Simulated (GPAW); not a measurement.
# CaF2 (Fluorite): dielectric function, part 2 of 2

Aim: the dielectric function of CaF2 (Fluorite), with and without local fields.

GPAW 26.7.0; LDA and many-body steps on it, plane waves.

So far. Step 4 (ALDA response): The static value is 2.32. Step 5 (RPA response, local-field cutoff (10×10×10 mesh, 54 …): The static value is 2.24.

## 6. RPA response, fewer bands (10×10×10 mesh, 17 bands, screening to 50 eV, broadening 0.2 eV)

Level of this step: linear response, RPA, on LDA, plane waves, PAW (GPAW).

run.py

```python
import json
import numpy as np
from gpaw.mpi import world
from gpaw.response.df import DielectricFunction

df = DielectricFunction('full.gpw',
    ecut=50,
    nbands=17,
    eta=0.2,
    frequencies={'type': 'nonlinear', 'domega0': 0.05, 'omega2': 10.0},
    intraband=False,
    txt='df.txt')
res = {'optical': {}, 'eels': []}
for d in 'x':
    y0, y = df.get_dielectric_function(direction=d, xc='RPA', filename=None)
    res['optical'][d] = [y0.real, y0.imag, y.real, y.imag]
res['w'] = df.get_frequencies()
for q_c in []:
    res['eels'].append(df.get_eels_spectrum(q_c=q_c, xc='RPA', filename=None))

if world.rank == 0:
    with open('result.json', 'w') as f:
        json.dump(res, f, default=lambda x: x.tolist())
```

Launch:

```sh
> mpirun -n 4 gpaw python run.py
```

Numbers of over 12 decimals in the logs are rounded to 6 here.

The log of the run:

```text
Using integrator: PointIntegrator
NonLinearFrequencyDescriptor(from 0.000 to 47.004 eV, 320 points)
Nonperiodic BCs:  [False False False]
Using integrator: PointIntegrator
NonLinearFrequencyDescriptor(from 0.000 to 47.004 eV, 320 points)
Nonperiodic BCs:  [False False False]

Calculating chi0 body with:
    Ground state adapter containing:
    Number of spins: 1
    Number of kpoints: 1000
    Number of irreducible kpoints: 47
    Number of completely occupied states: 12
    Number of partially occupied states: 12
    Occupied states memory: 2.53125 M / cpu

[...]
Ground state adapter containing:
    Number of spins: 1
    Number of kpoints: 1000
    Number of irreducible kpoints: 47
    Number of completely occupied states: 12
    Number of partially occupied states: 12
    Occupied states memory: 2.53125 M / cpu

    Linear response parametrization:
    Number of frequency points: 320
    Planewave cutoff: 50.0
    Number of bands: 17
    Number of planewaves: 27
    Broadening (eta): 0.2
Integrating chi0 head and wings.

Symmetries of q_c:
    Direct symmetries (Uq -> q): 48
    Indirect symmetries (TUq -> q): 0
In total 48 allowed symmetries.

  [... matrices ...]
47 groups of equivalent kpoints. 95.3% reduction.

Integral kind: spectral function wings
```

Run time: 4.8 s. Hardware: 4 MPI ranks of Arm Neoverse V1, shared host; peak memory 0.93 GiB; 19 s of CPU time.

This step gave:

```yaml
eps_at_zero_frequency: 1.851
the_same_without_local_fields: 1.900
```

## 7. RPA response, scissors (10×10×10 mesh, 54 bands, screening to 50 eV, broadening 0.2 eV)

Changes to run.py since step 6:

```diff
@@ -7,3 +7,3 @@
     ecut=50,
-    nbands=17,
+    nbands=54,
     eta=0.2,
@@ -11,2 +11,3 @@
     intraband=False,
+    eshift=1.5,
     txt='df.txt')
```

Launch:

```sh
> mpirun -n 4 gpaw python run.py
```

The log of the run:

```text
Using integrator: PointIntegrator
NonLinearFrequencyDescriptor(from 0.000 to 92.610 eV, 384 points)
Nonperiodic BCs:  [False False False]
Using integrator: PointIntegrator
NonLinearFrequencyDescriptor(from 0.000 to 92.610 eV, 384 points)
Nonperiodic BCs:  [False False False]

Calculating chi0 body with:
    Ground state adapter containing:
    Number of spins: 1
    Number of kpoints: 1000
    Number of irreducible kpoints: 47
    Number of completely occupied states: 12
    Number of partially occupied states: 12
    Occupied states memory: 2.53125 M / cpu

[...]
Ground state adapter containing:
    Number of spins: 1
    Number of kpoints: 1000
    Number of irreducible kpoints: 47
    Number of completely occupied states: 12
    Number of partially occupied states: 12
    Occupied states memory: 2.53125 M / cpu

    Linear response parametrization:
    Number of frequency points: 384
    Planewave cutoff: 50.0
    Number of bands: 54
    Number of planewaves: 27
    Broadening (eta): 0.2
Integrating chi0 head and wings.

Symmetries of q_c:
    Direct symmetries (Uq -> q): 48
    Indirect symmetries (TUq -> q): 0
In total 48 allowed symmetries.

  [... matrices ...]
47 groups of equivalent kpoints. 95.3% reduction.

Integral kind: spectral function wings
```

The job ended after 7.9 s (4 MPI ranks; peak memory 0.97 GiB).

This step gave:

| Quantity | Value |
| --- | --- |
| ε at zero frequency | 2.142 |
| the same without local fields | 2.257 |

The static value is 2.14.

The ε₂ has structure finer than the step of the table below, so its rows give means over 1 eV, whole bins alone (the curve runs from 0 to 39.8 eV). Peaks (eV: height): xx, no local fields 11.6: 4.33, 23.6: 1.75, 27.8: 3.32; xx, local fields 11.8: 4.16, 23.8: 1.40, 33.8: 1.61.

RPA, broadening 0.2 eV. The ε₂ by photon energy; means over each step:

| photon energy (eV) | xx, no local fields | xx, local fields |
| --- | --- | --- |
| 1 | 0.00237 | 0.00220 |
| 2 | 0.00493 | 0.00458 |
| 3 | 0.00794 | 0.00738 |
| 4 | 0.0118 | 0.0110 |
| 5 | 0.0171 | 0.0160 |
| 6 | 0.0253 | 0.0237 |
| 7 | 0.0404 | 0.0380 |
| 8 | 0.0845 | 0.0806 |
| 9 | 0.372 | 0.363 |
| 10 | 0.820 | 0.782 |
| 11 | 2.69 | 2.42 |
| 12 | 3.93 | 3.83 |
| 13 | 2.55 | 2.46 |
| 14 | 1.46 | 1.43 |
| 15 | 0.521 | 0.512 |
| 16 | 0.506 | 0.494 |
| 17 | 0.644 | 0.604 |
| 18 | 0.671 | 0.612 |
| 19 | 0.659 | 0.590 |
| 20 | 0.643 | 0.544 |
| 21 | 0.644 | 0.543 |
| 22 | 0.724 | 0.585 |
| 23 | 1.16 | 0.847 |
| 24 | 1.48 | 1.25 |
| 25 | 0.918 | 0.729 |
| 26 | 1.32 | 0.649 |
| 27 | 2.08 | 0.693 |
| 28 | 3.08 | 0.692 |
| 29 | 2.50 | 0.810 |
| 30 | 1.02 | 0.949 |
| 31 | 0.631 | 1.08 |
| 32 | 0.505 | 0.954 |
| 33 | 0.374 | 1.12 |
| 34 | 0.292 | 1.47 |
| 35 | 0.274 | 0.869 |
| 36 | 0.283 | 0.619 |
| 37 | 0.274 | 0.491 |
| 38 | 0.316 | 0.393 |
| 39 | 0.233 | 0.293 |

## 8. RPA response, q off the mesh (10×10×10 mesh, 54 bands, screening to 30 eV, broadening 0.2 eV)

Changes to run.py since step 7:

```diff
@@ -6,3 +6,3 @@
 df = DielectricFunction('full.gpw',
-    ecut=50,
+    ecut=30,
     nbands=54,
@@ -11,3 +11,2 @@
     intraband=False,
-    eshift=1.5,
     txt='df.txt')
@@ -18,3 +17,3 @@
 res['w'] = df.get_frequencies()
-for q_c in []:
+for q_c in [[0.137, 0, 0]]:
     res['eels'].append(df.get_eels_spectrum(q_c=q_c, xc='RPA', filename=None))
```

Launch:

```sh
> mpirun -n 4 gpaw python run.py
```

The log of the run:

```text
Using integrator: PointIntegrator
NonLinearFrequencyDescriptor(from 0.000 to 92.610 eV, 384 points)
Nonperiodic BCs:  [False False False]
Using integrator: PointIntegrator
NonLinearFrequencyDescriptor(from 0.000 to 92.610 eV, 384 points)
Nonperiodic BCs:  [False False False]

Calculating chi0 body with:
    Ground state adapter containing:
    Number of spins: 1
    Number of kpoints: 1000
    Number of irreducible kpoints: 47
    Number of completely occupied states: 12
    Number of partially occupied states: 12
    Occupied states memory: 2.53125 M / cpu

[...]
Number of frequency points: 384
    Planewave cutoff: 30.0
    Number of bands: 54
    Number of planewaves: 15
    Broadening (eta): 0.2
    comm.size: 4
    kncomm.size: 4
    blockcomm.size: 1

    Memory estimate of potentially large arrays:
        chi0_wGG: 1.318359375 M / cpu
Integrating chi0 body.

Symmetries of q_c:
    Direct symmetries (Uq -> q): 6
    Indirect symmetries (TUq -> q): 0
In total 6 allowed symmetries.

  [... matrices ...]
220 groups of equivalent kpoints. 78.0% reduction.

Integral kind: spectral function

--- the script ended with ---
ValueError: Requested k-point is not on the grid. Please check that your q-points of interest are commensurate with the k-point grid.
```

The job ended after 18 s (4 MPI ranks; peak memory 0.95 GiB).

The run stopped with an error after 18 s.

The program's words: ValueError: Requested k-point is not on the grid. Please check that your q-points of interest are commensurate with the k-point grid.

The fault put into this input: q off the mesh.

## 9. The runs together

Times are wall times on 4 MPI ranks of Arm Neoverse V1, shared host, good to a factor of about two.

| run | ε(0) | without local fields | time |
| --- | --- | --- | --- |
| RPA response | 2.26 | 2.39 | 43 s |
| ALDA response | 2.32 | 2.39 | 13 s |
| RPA response, local-field cutoff (10×10×10 mesh, 54 bands, screening to 100 eV, broadening 0.2 eV) | 2.24 | 2.39 | 14 s |
| RPA response, fewer bands (10×10×10 mesh, 17 bands, screening to 50 eV, broadening 0.2 eV) | 1.85 | 1.90 | 4.8 s |
| RPA response, scissors (10×10×10 mesh, 54 bands, screening to 50 eV, broadening 0.2 eV) | 2.14 | 2.26 | 7.9 s |

## 10. Results

| Item | Value |
| --- | --- |
| RPA response | ε(0) 2.26 |
| ALDA response | ε(0) 2.32 |
| RPA response, local-field cutoff (10×10×10 mesh, 54 bands, screening to 100 eV, broadening 0.2 eV) | ε(0) 2.24 |
| RPA response, fewer bands (10×10×10 mesh, 17 bands, screening to 50 eV, broadening 0.2 eV) | ε(0) 1.85 |
| RPA response, scissors (10×10×10 mesh, 54 bands, screening to 50 eV, broadening 0.2 eV) | ε(0) 2.14 |

In words: In the optical limit the electronic ε(0) is 2.26, against 2.39 without local fields. ALDA response: ε(0) = 2.32. RPA response, local-field cutoff (10×10×10 mesh, 54 bands, screening to 100 eV, broadening 0.2 eV): ε(0) = 2.24. RPA response, fewer bands (10×10×10 mesh, 17 bands, screening to 50 eV, broadening 0.2 eV): ε(0) = 1.85. RPA response, scissors (10×10×10 mesh, 54 bands, screening to 50 eV, broadening 0.2 eV): ε(0) = 2.14. ε(0) converges slowly with a Γ-centred mesh, and this one is not shown settled. Unless a shift is named, the levels are those of the density functional, and only a kernel with a long-range part can bind an exciton.

[Paths, hosts, dates, memory and timing lines, banners, echoed tables and standing remarks are left out of the program output.]

[Logs are printed without paths, hosts, clocks, repeated set-up lines and the standing remarks that a program may print on its own settings, such as how far it seeks lower states.]

[Runs of the session that timed out or met a known fault of the program may be left out.]

[Hosts, paths, dates, database ids (printed as entryN), source tags and the programs' standing remarks are cut or masked in the printed files.]
